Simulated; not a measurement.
# H_i (bond centre, by S) (+1) in a 54-atom cell of MgS (Fm-3m), part 2 of 2

One charge state (+1) of a hydrogen interstitial in MgS (Fm-3m), run in a cell of 54 host atoms with 1 H put in.

Plane-wave PAW DFT, PBEsol; relaxation and single points of a defect supercell at fixed charge in a uniform background.

So far: The structure; Relaxing the atoms, PBEsol.

### 3. Single point on the relaxed structure

Level of this step: plane-wave PAW DFT, PBEsol; single point of a charged defect supercell on the structure relaxed with PBEsol.

The relaxed structure is kept and the sampling changed to a 2×2×2 shifted mesh. This run also reports how far each state near the gap is spread.

The sampling is now a 2×2×2 shifted mesh.

qp1.point/input.yaml reads:

```yaml
crystal:
  checkpoint: "../qp1.relax_smeared.run"
  host: checkpoint
total_charge: 1
basis:
  ecutwfc: 420
  xc_grid: 2
hamiltonian:
  xc: pbesol
kpoints:
  mp_grid: { grid: [2, 2, 2], shift: [0.5, 0.5, 0.5] }
scf:
  occupations: { method: fermi_dirac, width: 0.01 }
  max_iter: 80
output:
  forces: true
  eigenvalues: true
  charged_corrections:
    epsilon: 5.53
    static_epsilon: 14.81
    defect_position: [0.416667, 0.583333, 0.583333]
  eigenstates: { localisation: true }
  populations: true
  band_densities: [{ bands: [v1, v1] }, { bands: [c1, c1] }]
  write_density: true
  write_potential: true
  volumetric_format: npy
  elf: true
checkpoint:
  read: "../qp1.relax_smeared.run"
  write: "../qp1.point.run"
  compress: false
  write_wavefunctions: false
  write_every: 100000
```

Command:

```
> dft run input.yaml --threads 4 --pin off --max-ram 7536MiB --backend cpu --events-out ev --progress --plain --runs-dir out
```

Numbers of over 12 decimals in the logs are rounded to 6 here.

The program printed:

```text
[...]
Warning: at least one further symmetry operation maps every atom of the structure, as the run holds it, onto an atom to within 2.53e-5 (fractional), and is not used: no operation is sought that the atoms, as the run holds them, miss by more than 2.00e-5, [...]
crystal.checkpoint: the structure is that of <dir>, a `relax` run, at its step 12: its result, under pbesol at a charge of 1 e; 55 atoms read, 0 with a starting moment; crystal.structure_sha256 for this input is
[...]
Crystal: 55 atoms, lattice volume = 939.229 Å³
Basis set: ecut = 420 eV, 18197 PW (Γ), exchange–correlation on 150×150×150 points (8 copies of the dense FFT grid, shifted against one another)
Bands: 271, of which v1, the nominal top of the filled ones, is band 216 counted from 1 (215 counted from 0)
Symmetry: 1 space group operations
[...]
k-points: 4 of 8 (time reversal used)
[...]
iter 1 solved again at ethr=8.29e-5 eV; its pass at ethr=3.10e-3 eV (dr2=3.58e-1 eV) is discarded
[...]
SCF iter   7: F=-75619.955699 eV  HF=-75619.955699 eV  |F-HF|=9.98e-9  |Δ(HF+E_count)|=  9.60e-10  Δρ=8.48e-7  dr2=1.38e-8  ethr=2.31e-11  ⟨swp⟩=19.5  Hψ=8696  notcnv=0
SCF 1 converged in 7 iterations: F = -75619.955699 eV  dr2 = 1.38e-8
[...]
SCF converged after 7 iterations
Free energy (F): -75619.955699 eV
[...]
Internal energy: -75619.955699 eV  (E = F + TS)
E sigma→0 (E₀):  -75619.955699 eV
Fermi energy:    7.892264 eV
[...]
--- Forces (eV/Å), atoms counted from 1 ---
  atom   1  Mg     0.00206271    -0.00010085    -0.00165756
  atom   2  S     -0.01527039     0.03999914    -0.01550186
  [... 9 atoms left out ...]
  atom  12  S      0.19502866    -0.00029745    -0.19538838
  [... 3 atoms left out ...]
  atom  16  S     -0.01557274    -0.00636664    -0.03625590
  [... 11 atoms left out ...]
  atom  28  S     -0.32267117     0.00009858     0.32265284
  [... 1 atom left out ...]
  atom  30  S     -0.01591029     0.00443955    -0.03678869
  [... 2 atoms left out ...]
  atom  33  Mg     0.00190532     0.02923469    -0.00223423
  atom  34  S      0.00802775     0.00026283    -0.00531607
  atom  35  Mg    -0.00297946     0.00048944     0.02060213
  [... 11 atoms left out ...]
  atom  47  Mg     0.00233436    -0.02904959    -0.00167634
  [... 3 atoms left out ...]
  atom  51  Mg     0.01549785     0.00015725    -0.06466674
  [... 3 atoms left out ...]
  atom  55  H      0.09899356    -0.00005477    -0.09893959
  max |Σ_I F_I| component: 4.15e-6 eV/Å
--- Charged-cell corrections in eV (Makov–Payne, q = +1.000 e, ε = 5.530 of the electrons, 14.810 with the ions) ---
[...]
E_corr1          = +0.383983  (monopole, q²α_M/2εL)
  F Makov-Payne    = n/a  (the rows are of the electrons' constant alone; dft place-levels tells what screens the charge)
[...]
--- Band table (eV) ---
[...]
[... further k-points left out ...]
--- Löwdin populations: 55 sites ---
  site symbol       q [e]
     0     Mg      8.5491
     1      S      7.2748
  [... 9 atoms left out ...]
    11      S      7.1513
  [... 3 atoms left out ...]
    15      S      7.2751
  [... 11 atoms left out ...]
    27      S      6.8314
  [... 1 atom left out ...]
    29      S      7.2753
  [... 2 atoms left out ...]
    32     Mg      8.5591
    33      S      7.2759
    34     Mg      8.5498
  [... 11 atoms left out ...]
    46     Mg      8.5591
  [... 3 atoms left out ...]
    50     Mg      8.5584
  [... 3 atoms left out ...]
    54      H      0.9503
  spilling = 0.009536 (of n_electrons = 432.000000)
--- Band densities, each state counted as filled ---
  window                                       electrons  max residual (eV)  cut levels
  bands: [v1, v1]                               2.000000             3.4e-9           0
  bands: [c1, c1]                               2.000000             1.4e-4           0
```

Elapsed: 43 s, on 4 threads of Intel Xeon Platinum 8488C (Sapphire Rapids), shared host; peak memory 4.5 GiB; 2.6 min of CPU time.

Reading the cycles: dr2 is the Hartree energy of the density residual (eV), the measure of convergence; HF is the Harris–Foulkes estimate of the energy, which meets the free energy F at convergence.

Under PBEsol at a 2×2×2 shifted mesh the largest force component on this structure is 0.32 eV/Å, so it isn't at rest in these settings.

From eigenstates.tsv, first k-point; energies on the run's zero. The participation number counts the atoms that a state is spread over, of 55; bands count from 0.

```csv
spin,band,energy (eV),occupation,participation,largest share on,share
both,210,6.016,2.00,27.1,S52,0.07
both,211,6.045,2.00,27.1,S16,0.06
both,212,6.146,2.00,30.5,S10,0.05
both,213,6.163,2.00,33.6,S44,0.05
both,214,6.407,2.00,32.4,S14,0.04
both,215,6.444,2.00,33.3,S8,0.04
both,216,9.608,0.00,14.2,S28,0.16
both,217,10.003,0.00,37.9,Mg29,0.05
both,218,10.093,0.00,40.6,Mg27,0.04
both,219,10.211,0.00,45.2,Mg39,0.04
both,220,10.354,0.00,42.2,Mg3,0.05
```

Under PBEsol at the first k-point of a 2×2×2 shifted mesh, the highest filled state is spread over 33 of 55 atoms, and the lowest empty one, 3.16 eV above it, is spread over 14 of 55 atoms.

Löwdin populations of the atoms near the centre, and their excess over far atoms of the same element, which can also hold differences between inequivalent host sites (the log counts sites from 0):

```csv
atom,distance from the centre (Å),electrons,excess
H55,1.08,0.950,-
S28,1.21,6.831,-0.446
Mg35,1.54,8.550,-0.008
S12,2.73,7.151,-0.126
S16,2.89,7.275,-0.002
S30,2.89,7.275,-0.002
Mg33,2.95,8.559,0.002
Mg47,2.95,8.559,0.002
```

Smooth density of the highest filled band in the ac plane at fractional y = 0.583, through the centre.

Ten even steps from '_' (0.00 × 1e-2 Å⁻³) to '@' (2.07 × 1e-2 Å⁻³), each cell a mean:
```
______________________________________________________________
________________________..__________________....______________
____....______________..::::..______________::--::..__________
__..::----..__________..--**++::____________::++**==..________
____::++##==..__________::**%%##--..________..++%%@@++::______
____..==####==..________..--++##++--..________::++####==..____
______..::==--::____________..::--::..__________..::--::..____
__________......______________________________________________
______________________________________________________________
____..______________________________________....______________
__..::::..______________....________________::--::..__________
__..--++==::____________::--::..____________::++**--..________
__..--**%%++::__________..--==--..__________::++%%%%==..______
____..--++**==..__________..::::..____________::++##**--..____
______..::::::..______________..________________..::--::..____
______________________________________________________..______
______________________________________________________________
____..__________________..____________________________________
__..::::..____________..::--..______________..::..____________
__::++**==..__________..--**++--..__________::++++--__________
__..==%%@@**::__________::++%%##==..________::++%%##--..______
____::==####==::________..::++**++--..______..::++**==::______
______..::----::..__________..::::::..__________..::::..______
____________..________________________________________________
```
Columns run along a (11.0 Å), rows up along c (11.0 Å).

Smooth density of the lowest empty band in the ac plane at fractional y = 0.583, through the centre.

Ten steps, logarithmic in the rise over the least value, from '_' (0.01 × 1e-2 Å⁻³) to '@' (2.64 × 1e-2 Å⁻³), each cell a mean:
```
@@@@%%##**==..::--++++++++++++==::..::==++****++++--::==**%%@@
%%%%%%##**==::__::--==++++++==--::____..--==++++++==::--++##%%
########**==..____..::--==++==--..______..::==++++==::..--++**
====++++++++--::........::--==--::..::::------------::..::--==
----==**####**==----------========----====++++++==::--==------
==++**##%%%%**++++++++++++++==========++++++******==--==++++==
++++**######++==**######**++==--::--==++++++++****==----++++++
++++++**++==::++##@@@@%%##**==::..::==++++++++++++==::::--++++
++++++++==--::==##@@@@@@##**==--....--==++++++++++==::..::--++
==++++++==--..::++##%%%%##++++--::....::==++++++==--::____::--
::--======::..__..--====**####++--......::--==++==--..______..
::::--==--::::::----++**%%@@%%##==--====--::::--==--......::::
----======----====++**%%@@@@@@******##****++==--::------------
====++++==--==++++**####%%%%##++##%%@@@@%%##**++--::==========
====++++==----==++****######++--##@@@@@@@@%%##**==::::==++++++
++========::..--==++******++==--**%%@@@@@@@@%%##++--..--==++++
++++======::....--++++****++==--==**%%@@@@@@%%##++--....--==++
==++++==--::..__..--==++++++==::--==**########**++--..__..--==
--======--::______..::--==++==::..::--====++++++==--..____..::
::::------::....::::::::--------::..::::::::==++**++--::::::::
==--::::::------======++++++==--==========++**####**++====++==
****++==::--==++++++++++****++====++++++++****####**==++**##**
####**++--::--++++++++++******==--==++**++++******==--++##%%%%
%%%%##**++::::--++++++++++**++==::::==++**++++++++--::++##%%@@
```
Columns run along a (11.0 Å), rows up along c (11.0 Å).

Electrostatic potential energy in the ac plane at fractional y = 0.583, through the centre. With pseudopotentials it is smooth inside the atoms' cores, unlike the true potential.

Ten even steps from '_' (-10 eV) to '@' (11 eV), each cell a mean:
```
**++++**%%@@@@@@@@%%##++++**##%%@@@@@@@@##**++++##%%@@@@@@@@%%
%%######%%@@@@@@@@@@@@%%####%%@@@@@@@@@@@@%%######%%@@@@@@@@@@
@@@@%%##%%@@@@@@@@@@@@@@##**##%%@@@@@@@@@@@@%%##**##@@@@@@@@@@
@@@@##==--++%%@@@@@@@@%%##::..--##@@@@@@@@@@%%++::::**%%@@@@@@
%%%%##--____==##%%%%%%%%##--____--##%%%%%%%%%%**..__..**%%%%%%
****##**::__::**####**####**--..::**####****####++--::**####**
----++####****######**++**############**==::==**########%%##++
--::--**%%%%@@%%%%##**++++##%%@@@@@@@@##++::::==##%%@@@@@@%%**
**++++**%%@@@@@@@@%%##****##%%@@@@@@@@@@##**++++##%%@@@@@@@@%%
%%######%%@@@@@@@@@@%%######%%@@@@@@@@@@@@%%######%%@@@@@@@@@@
@@%%######%%@@@@@@@@@@%%**++**%%@@@@@@@@@@@@%%****%%@@@@@@@@@@
@@%%**--::**%%@@@@@@@@%%++..__--##@@@@@@@@@@##==..::**@@@@@@@@
%%%%##--__..++%%%%%%%%%%##::____==%%%%%%%%%%%%==____::##%%%%%%
++**##**==::++####******####==--++##%%##****####==::::**####**
::--++##%%####%%##++----++##%%%%%%%%%%##++==++**########%%##==
::..--**%%@@@@@@%%**==::--**%%@@@@@@%%##**==--++##%%@@@@@@%%**
**++++**%%@@@@@@@@%%##++++**##@@@@@@@@@@%%**++**##%%@@@@@@@@%%
%%######%%@@@@@@@@@@@@%%####%%@@@@@@@@@@@@%%######%%@@@@@@@@@@
@@%%##**##%%@@@@@@@@@@@@##**##%%@@@@@@@@@@@@%%****##@@@@@@@@@@
@@%%++::::++%%@@@@@@@@@@##--..==##@@@@@@@@@@##--..::**%%@@@@@@
%%%%**..__..++%%%%%%%%%%##==____--##%%%%%%%%%%++____::##%%%%%%
++**##**::..==####**++**####++--==####**++**####++----**####**
::--++########%%##++--::==##%%####%%##**==::==**##%%##%%%%##==
--::==**%%@@@@@@%%**==::::++##@@@@@@%%##++::::==##%%@@@@@@%%**
```
Columns run along a (11.0 Å; values clipped at the 3rd and 97th percentile), rows up along c (11.0 Å).

From the caveats of place-levels on the PBEsol run of this state at a 2×2×2 shifted mesh, each cut to its opening words:

- charge +1: it parts from the run at its places by a charge that spreads by about 3.4 Å along one vector (1.6 Å or more is wide), by its potential at epsilon 5.53, taken [...]
- charge +1: its alignment with the host at atomic sites is doubtful: the cell is too small to show whether the defect's potential has decayed: take a larger one
- charge +1: the far atoms show a dipole or second moment of the defect's charge, for which the correction takes or leaves out 0.099 eV: further moments aren't read, and [...]

### 4. Summary of results

| Property | Result |
| --- | --- |
| charge | +1 |
| total moment | none, the run has no spin polarisation |
| energy gained in the first finished relaxation of this state as set up | 3.84 eV, from the start as set up |
| largest displacement from the places given at the start | 1.09 Å |
| neighbours of H55 | S 1.43, S 1.97, Mg 2.12, Mg 2.12, Mg 3.06, Mg 3.06 Å |
| highest filled state at the first k-point | spread over 33 of 55 atoms |
| lowest empty state at the first k-point | 3.16 eV above it, spread over 14 of 55 atoms |

What this shows: At charge +1 the cell relaxes by 3.84 eV from its start (a figure that depends in part on that start) in its first finished relaxation; after the last one (PBEsol) atoms stand up to 1.09 Å from the places given at the start; at the first k-point the highest filled state is spread over 33 of 55 atoms and the lowest empty one lies 3.16 eV above it. place-levels (PBEsol) holds charge +1 at 0 μB. The energy fell by 3.839 eV from the randomly displaced start; against the sites as typed, H55 ends farthest off, by 1.09 Å, once the mean shift is taken out. H55 ends 1.08 Å from where it was put, so the defect's name tells the start alone. Against a neutral run at the same places, place-levels reads the difference in charge as wide (3.40 Å where it is widest against the cell, wide from 1.55 Å); the carrier so read can be that of either run. What this leaves open: PBEsol makes the gap too small and tends to spread out bound carriers; force components of up to 0.32 eV/Å remain in a run at the final settings.

[Logs are printed without paths, hosts, clocks, repeated set-up lines and the standing remarks that a program may print on its own settings, such as how far it seeks lower states.]

[Hosts, paths, dates, database ids (printed as entryN), source tags and the programs' standing remarks are cut or masked in the printed files.]

[A defect's name tells the site on which it was built; relaxed atoms can leave that site.]

[For some hosts the program warned that the k-mesh of the response run may be too coarse for force constants and the static dielectric constant; such warnings are not shown here.]
